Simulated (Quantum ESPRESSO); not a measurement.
# KMnF3: orders under biaxial strain

How does biaxial strain change the magnetic state of KMnF3?

Method: PBE with U = 4 eV on Mn d (ortho-atomic projectors); plane waves with GBRV 1.5 PBE potentials, no spin-orbit coupling, in Quantum ESPRESSO 7.5.

### 1. Set-up

It takes space group Pm-3m (No. 221, cubic). The conventional cell has a = 4.189 Å, b = 4.189 Å, c = 4.189 Å, α = 90.00°, β = 90.00°, γ = 90.00°. Nearest to K lie 12 F at 2.96 Å. Mn has 6 F at 2.09 Å nearest. F has 2 Mn at 2.09 Å and 4 K at 2.96 Å nearest. Farther neighbours and most contacts between anions are not listed.

The cell comes from the Crystallography Open Database.

### 2. Biaxial 0.96, ferro +

Lengths in the Cartesian xy plane scale by the factor; z is kept. Atoms keep their fractional places. Seeded atoms are those given a starting moment.

pw.in reads:

```
&CONTROL
  calculation = 'scf'
  prefix = 'pwscf'
  outdir = './tmp'
  pseudo_dir = './pseudo'
  disk_io = 'nowf'
  tprnfor = .true.
  tstress = .true.
/
&SYSTEM
  ibrav = 0
  celldm(1) = 8
  nat = 5
  ntyp = 3
  ecutwfc = 40
  ecutrho = 280
  nbnd = 34
  occupations = 'smearing'
  smearing = 'fd'
  degauss = 0.00367493
  nspin = 2
  starting_magnetization(1) = 0
  starting_magnetization(2) = 0.3
  starting_magnetization(3) = 0
/
&ELECTRONS
  conv_thr = 1d-08
  electron_maxstep = 150
  mixing_beta = 0.3
/
ATOMIC_SPECIES
K      39.0983 k_pbe_v1.4.uspp.F.UPF
Mn     54.9380 mn_pbe_v1.5.uspp.F.UPF
F      18.9984 f_pbe_v1.4.uspp.F.UPF
CELL_PARAMETERS alat
   0.9499955584674    0.0000000000000    0.0000000000000
   0.0000000000000    0.9499955584674    0.0000000000000
   0.0000000000000    0.0000000000000    0.9895787067368
ATOMIC_POSITIONS crystal
K       0.5000000000    0.5000000000    0.5000000000
Mn      0.0000000000    0.0000000000    0.0000000000
F       0.5000000000    0.0000000000    0.0000000000
F       0.0000000000    0.5000000000    0.0000000000
F       0.0000000000    0.0000000000    0.5000000000
K_POINTS automatic
6 6 6 0 0 0
HUBBARD {ortho-atomic}
U Mn-3d 4.0000
```

Started as:

```sh
$ OMP_NUM_THREADS=1 mpirun -n 2 pw.x -nk 2 -in pw.in > pw.out
```

The program printed:

```text
Program PWSCF v.7.5 starts

     Message from routine setup:
     using ibrav=0 with symmetry is DISCOURAGED, use correct ibrav instead

     K-points division:     npool     =       2
     Subspace diagonalization in iterative solution of the eigenvalue problem:

     bravais-lattice index     =            0
     lattice parameter (alat)  =       8.0000  a.u.
     unit-cell volume          =     457.2603 (a.u.)^3
     number of atoms/cell      =            5
     number of atomic types    =            3
     number of electrons       =        45.00
     number of Kohn-Sham states=           34
     kinetic-energy cutoff     =      40.0000  Ry
     charge density cutoff     =     280.0000  Ry
     scf convergence threshold =      1.0E-08
     mixing beta               =       0.3000
     number of iterations used =            8  plain     mixing
     Exchange-correlation=  SLA  PW   PBX  PBC
                           (   1   4   3   4   0   0   0)
     Hubbard projectors: ortho-atomic
     Hubbard parameters of DFT+U (Dudarev formulation) in eV:
     U(Mn-3d) =  4.0000

     Internal variables: lda_plus_u =T, lda_plus_u_kind = 0

     Internal variables: orbital_resolved =F, hub_pot_fix =F, apply_U = F

     celldm(1)=   8.000000  celldm(2)=   0.000000  celldm(3)=   0.000000
     celldm(4)=   0.000000  celldm(5)=   0.000000  celldm(6)=   0.000000

     crystal axes: (cart. coord. in units of alat)
               a(1) = (   0.949996   0.000000   0.000000 )
               a(2) = (   0.000000   0.949996   0.000000 )
               a(3) = (   0.000000   0.000000   0.989579 )

     reciprocal axes: (cart. coord. in units 2 pi/alat)
               b(1) = (  1.052637  0.000000  0.000000 )
               b(2) = (  0.000000  1.052637  0.000000 )
               b(3) = (  0.000000  0.000000  1.010531 )

     PseudoPot. # 1 for K  read from file:
     k_pbe_v1.4.uspp.F.UPF
     Pseudo is Ultrasoft + core correction, Zval =  9.0

     PseudoPot. # 2 for Mn read from file:
     mn_pbe_v1.5.uspp.F.UPF
     Pseudo is Ultrasoft + core correction, Zval = 15.0

     PseudoPot. # 3 for F  read from file:
     f_pbe_v1.4.uspp.F.UPF
     Pseudo is Ultrasoft, Zval =  7.0

     atomic species   valence    mass     pseudopotential
     K                 9.00    39.09830     K ( 1.00)
     Mn               15.00    54.93800     Mn( 1.00)
     F                 7.00    18.99840     F ( 1.00)

     Starting magnetic structure
     atomic species   magnetization
     K               0.000
     Mn              0.300
     F               0.000

     16 Sym. Ops., with inversion, found

   Cartesian axes

     site n.     atom                  positions (alat units)
         1        K      tau(   1) = (   0.4749978   0.4749978   0.4947894  )
         2        Mn     tau(   2) = (   0.0000000   0.0000000   0.0000000  )
         3        F      tau(   3) = (   0.4749978   0.0000000   0.0000000  )
         4        F      tau(   4) = (   0.0000000   0.4749978   0.0000000  )
         5        F      tau(   5) = (   0.0000000   0.0000000   0.4947894  )

     number of k points=    40  Fermi-Dirac smearing, width (Ry)=  0.0037
                       cart. coord. in units 2pi/alat
        k(    1) = (   0.0000000   0.0000000   0.0000000), wk =   0.0046296
        k(    2) = (   0.0000000   0.0000000   0.1684218), wk =   0.0092593
        k(    3) = (   0.0000000   0.0000000   0.3368437), wk =   0.0092593
        k(    4) = (   0.0000000   0.0000000  -0.5052655), wk =   0.0046296
        k(    5) = (   0.0000000   0.1754394   0.0000000), wk =   0.0185185
        [... 35 further k-points ...]

     Dense  grid:    36179 G-vectors     FFT dimensions: (  45,  45,  45)

     Smooth grid:    15651 G-vectors     FFT dimensions: (  32,  32,  32)

     Check: negative core charge=   -0.000026
     Generating pointlists ...
     new r_m :   0.2771 (alat units)  2.2168 (a.u.) for type    1
     new r_m :   0.1959 (alat units)  1.5675 (a.u.) for type    2
     new r_m :   0.1959 (alat units)  1.5675 (a.u.) for type    3

     Initial potential from superposition of free atoms

     starting charge      43.9965, renormalised to      45.0000

     STARTING HUBBARD OCCUPATIONS:

     =================== HUBBARD OCCUPATIONS ===================
     ------------------------ ATOM    2 ------------------------
     Tr[ns(  2)] (up, down, total) =   5.00000  0.00000  5.00000
     Atomic magnetic moment for atom   2 =   5.00000
     [... lines left out ...]
     Number of occupied Hubbard levels =    5.0000

     Atomic wfc used for Hubbard projectors are orthogonalized

     Starting wfcs are   33 randomized atomic wfcs +    1 random wfcs

     Self-consistent Calculation

     iteration #  1     ecut=    40.00 Ry     beta= 0.30
     Davidson diagonalization with overlap
     ethr =  1.00E-02,  avg # of iterations =  6.7

     =================== HUBBARD OCCUPATIONS ===================
     ------------------------ ATOM    2 ------------------------
     Tr[ns(  2)] (up, down, total) =   4.95709  0.16708  5.12417
     Atomic magnetic moment for atom   2 =   4.79001
     [... lines left out ...]
     Number of occupied Hubbard levels =    5.1242

     Threshold (ethr) on eigenvalues was too large:
     Diagonalizing with lowered threshold

     Davidson diagonalization with overlap
     ethr =  8.01E-04,  avg # of iterations =  1.6

     total energy              =    -414.40297178 Ry
     estimated scf accuracy    <       0.36594488 Ry

     total magnetization       =     5.00 Bohr mag/cell
     absolute magnetization    =     5.00 Bohr mag/cell

     iteration #  2     ecut=    40.00 Ry     beta= 0.30
     Davidson diagonalization with overlap
     ethr =  8.13E-04,  avg # of iterations =  2.1

     total energy              =    -414.44745455 Ry
     estimated scf accuracy    <       0.04426821 Ry

     total magnetization       =     5.00 Bohr mag/cell
     absolute magnetization    =     5.00 Bohr mag/cell

     [... further iterations left out ...]

     iteration # 10     ecut=    40.00 Ry     beta= 0.30
     Davidson diagonalization with overlap
     ethr =  1.11E-10,  avg # of iterations =  3.7

     negative rho (up, down):  0.000E+00 6.890E-04

     total energy              =    -414.45639354 Ry
     estimated scf accuracy    <       0.00000002 Ry

     total magnetization       =     5.00 Bohr mag/cell
     absolute magnetization    =     5.01 Bohr mag/cell

     iteration # 11     ecut=    40.00 Ry     beta= 0.30
     Davidson diagonalization with overlap
     ethr =  5.28E-11,  avg # of iterations =  2.0

     negative rho (up, down):  0.000E+00 6.888E-04

     Magnetic moment per site  (integrated on atomic sphere of radius R)
     atom   1 (R=0.277)  charge=  7.6295  magn=  0.0006
     atom   2 (R=0.196)  charge= 12.1827  magn=  4.1271
     atom   3 (R=0.196)  charge=  6.5765  magn=  0.0661
     atom   4 (R=0.196)  charge=  6.5765  magn=  0.0661
     atom   5 (R=0.196)  charge=  6.5550  magn=  0.0584

     End of self-consistent calculation

     =================== HUBBARD OCCUPATIONS ===================
     ------------------------ ATOM    2 ------------------------
     Tr[ns(  2)] (up, down, total) =   4.98346  0.24057  5.22402
     Atomic magnetic moment for atom   2 =   4.74289
     [... lines left out ...]
     Number of occupied Hubbard levels =    5.2240

     [... lines left out ...]
     the Fermi energy is     9.0377 ev

!    total energy              =    -414.45639359 Ry
     estimated scf accuracy    <          1.4E-09 Ry
     smearing contrib. (-TS)   =      -0.00000000 Ry
     internal energy E=F+TS    =    -414.45639359 Ry

     The total energy is F=E-TS. E is the sum of the following terms:
     one-electron contribution =    -237.52244824 Ry
     hartree contribution      =     140.86354188 Ry
     xc contribution           =     -64.36275982 Ry
     ewald contribution        =    -253.47033011 Ry
     Hubbard energy            =       0.03560270 Ry

     total magnetization       =     5.00 Bohr mag/cell
     absolute magnetization    =     5.01 Bohr mag/cell

     convergence has been achieved in  11 iterations

     negative rho (up, down):  0.000E+00 6.888E-04

     Forces acting on atoms (cartesian axes, Ry/au):

     atom    1 type  1   force =     0.00000000    0.00000000    0.00000000
     atom    2 type  2   force =     0.00000000    0.00000000    0.00000000
     atom    3 type  3   force =     0.00000000    0.00000000    0.00000000
     atom    4 type  3   force =     0.00000000    0.00000000    0.00000000
     atom    5 type  3   force =     0.00000000    0.00000000    0.00000000

     Total force =     0.000000     Total SCF correction =     0.000000

     Computing stress (Cartesian axis) and pressure

     negative rho (up, down):  0.000E+00 6.888E-04
          total   stress  (Ry/bohr**3)                   (kbar)     P=      113.29
   0.00089319   0.00000000   0.00000000          131.39        0.00        0.00
   0.00000000   0.00089319   0.00000000            0.00      131.39        0.00
   0.00000000   0.00000000   0.00052392            0.00        0.00       77.07

=------------------------------------------------------------------------------=
   JOB DONE.
=------------------------------------------------------------------------------=
```

Run time: 42 s. Hardware: 2 MPI ranks of Intel Xeon 6975P-C (Granite Rapids), shared host; peak memory 0.38 GiB; 83 s of CPU time.

Spin moment in the atom's sphere by atom:

```tsv
atom	spin moment in the atom's sphere (μB)
K1	0.00
Mn2	4.13
F3	0.07
F4	0.07
F5	0.06
```

Numbers from this step:

```
smearing term TS       : 4.52e-12 eV
pressure               : 11.33 GPa
magnetization          : 5 μB
absolute magnetization : 5.006 μB
final state            : ferromagnetic
```

### 3. Biaxial 0.96, antiferro q=(0,1/2,1/2) +-

The wavevector q is in fractions of the reciprocal vectors of the crystal's primitive cell, as the cells of these inputs are built from it; moments change sign between cells as cos(2π q·R).

pw.in reads:

```
&CONTROL
  calculation = 'scf'
  prefix = 'pwscf'
  outdir = './tmp'
  pseudo_dir = './pseudo'
  disk_io = 'nowf'
  tprnfor = .true.
  tstress = .true.
/
&SYSTEM
  ibrav = 0
  celldm(1) = 8
  nat = 10
  ntyp = 4
  ecutwfc = 40
  ecutrho = 280
  nbnd = 59
  occupations = 'smearing'
  smearing = 'fd'
  degauss = 0.00367493
  nspin = 2
  starting_magnetization(1) = 0
  starting_magnetization(2) = 0.3
  starting_magnetization(3) = -0.3
  starting_magnetization(4) = 0
/
&ELECTRONS
  conv_thr = 2d-08
  electron_maxstep = 150
  mixing_beta = 0.3
/
ATOMIC_SPECIES
K      39.0983 k_pbe_v1.4.uspp.F.UPF
Mn1    54.9380 mn_pbe_v1.5.uspp.F.UPF
Mn2    54.9380 mn_pbe_v1.5.uspp.F.UPF
F      18.9984 f_pbe_v1.4.uspp.F.UPF
CELL_PARAMETERS alat
   0.9499955584674    0.0000000000000    0.0000000000000
   0.0000000000000    1.8999911169347    0.0000000000000
   0.0000000000000    0.9499955584674    0.9895787067368
ATOMIC_POSITIONS crystal
K       0.5000000000    0.0000000000    0.5000000000
K       0.5000000000    0.5000000000    0.5000000000
Mn1     0.0000000000    0.0000000000    0.0000000000
Mn2     0.0000000000    0.5000000000    0.0000000000
F       0.5000000000    0.0000000000    0.0000000000
F       0.5000000000    0.5000000000    0.0000000000
F       0.0000000000    0.2500000000    0.0000000000
F       0.0000000000    0.7500000000    0.0000000000
F       0.0000000000    0.7500000000    0.5000000000
F       0.0000000000    0.2500000000    0.5000000000
K_POINTS automatic
6 3 6 0 0 0
HUBBARD {ortho-atomic}
U Mn1-3d 4.0000
U Mn2-3d 4.0000
```

The program printed:

```text
     [... lines left out ...]
Program PWSCF v.7.5 starts
     [... lines left out ...]
     number of atoms/cell      =           10
     [... lines left out ...]
     number of electrons       =        90.00
     number of Kohn-Sham states=           59
     kinetic-energy cutoff     =      40.0000  Ry
     charge density cutoff     =     280.0000  Ry
     scf convergence threshold =      2.0E-08
     [... lines left out ...]
      8 Sym. Ops., with inversion, found
     [... lines left out ...]
     number of k points=    32  Fermi-Dirac smearing, width (Ry)=  0.0037
     [... lines left out ...]
     iteration # 11     ecut=    40.00 Ry     beta= 0.30
     [... lines left out ...]
     Magnetic moment per site  (integrated on atomic sphere of radius R)
     atom   1 (R=0.277)  charge=  7.6295  magn= -0.0000
     atom   2 (R=0.277)  charge=  7.6293  magn= -0.0000
     atom   3 (R=0.196)  charge= 12.1854  magn=  4.1096
     atom   4 (R=0.196)  charge= 12.1850  magn= -4.1093
     atom   5 (R=0.196)  charge=  6.5760  magn=  0.0626
     atom   6 (R=0.196)  charge=  6.5761  magn= -0.0626
     atom   7 (R=0.196)  charge=  6.5757  magn=  0.0000
     atom   8 (R=0.196)  charge=  6.5757  magn=  0.0000
     atom   9 (R=0.196)  charge=  6.5528  magn=  0.0000
     atom  10 (R=0.196)  charge=  6.5528  magn=  0.0000
     [... lines left out ...]
     Tr[ns(  3)] (up, down, total) =   4.98054  0.25313  5.23368
     [... lines left out ...]
     Tr[ns(  4)] (up, down, total) =   0.25313  4.98054  5.23368
     [... lines left out ...]
     the Fermi energy is     8.3323 ev
!    total energy              =    -828.91749595 Ry
     estimated scf accuracy    <       0.00000002 Ry
     smearing contrib. (-TS)   =      -0.00000000 Ry
     [... lines left out ...]
     total magnetization       =     0.00 Bohr mag/cell
     absolute magnetization    =     9.74 Bohr mag/cell
     convergence has been achieved in  11 iterations
     [... lines left out ...]
     Total force =     0.000005     Total SCF correction =     0.000001
     [... lines left out ...]
          total   stress  (Ry/bohr**3)                   (kbar)     P=      109.26
     [... lines left out ...]
```

Elapsed: 2.6 min, on 2 MPI ranks; peak memory 0.76 GiB; 5.2 min of CPU time.

Spin moment in the atom's sphere by atom:

```tsv
atom	spin moment in the atom's sphere (μB)
K1	0.00
K2	0.00
Mn3	4.11
Mn4	-4.11
F5	0.06
F6	-0.06
F7	0.00
F8	0.00
F9	0.00
F10	0.00
```

Numbers from this step:

* smearing term TS: 3.19e-11 eV
* pressure: 10.93 GPa
* magnetization: 0 μB
* absolute magnetization: 9.738 μB
* final state: antiferromagnetic

[end of part 1 of 2]

[Logs and program files are shortened in this print: banners, set-up blocks, solver, clock and traceback lines can be left out without a mark of their own.]

[Logs are printed without paths, hosts, clocks, repeated set-up lines and the standing remarks that a program may print on its own settings, such as how far it seeks lower states.]

[Hosts, paths, dates, database ids (printed as entryN), source tags and the programs' standing remarks are cut or masked in the printed files.]

[Where a cell is said to come from a database of computed structures, the database is the Materials Project.]
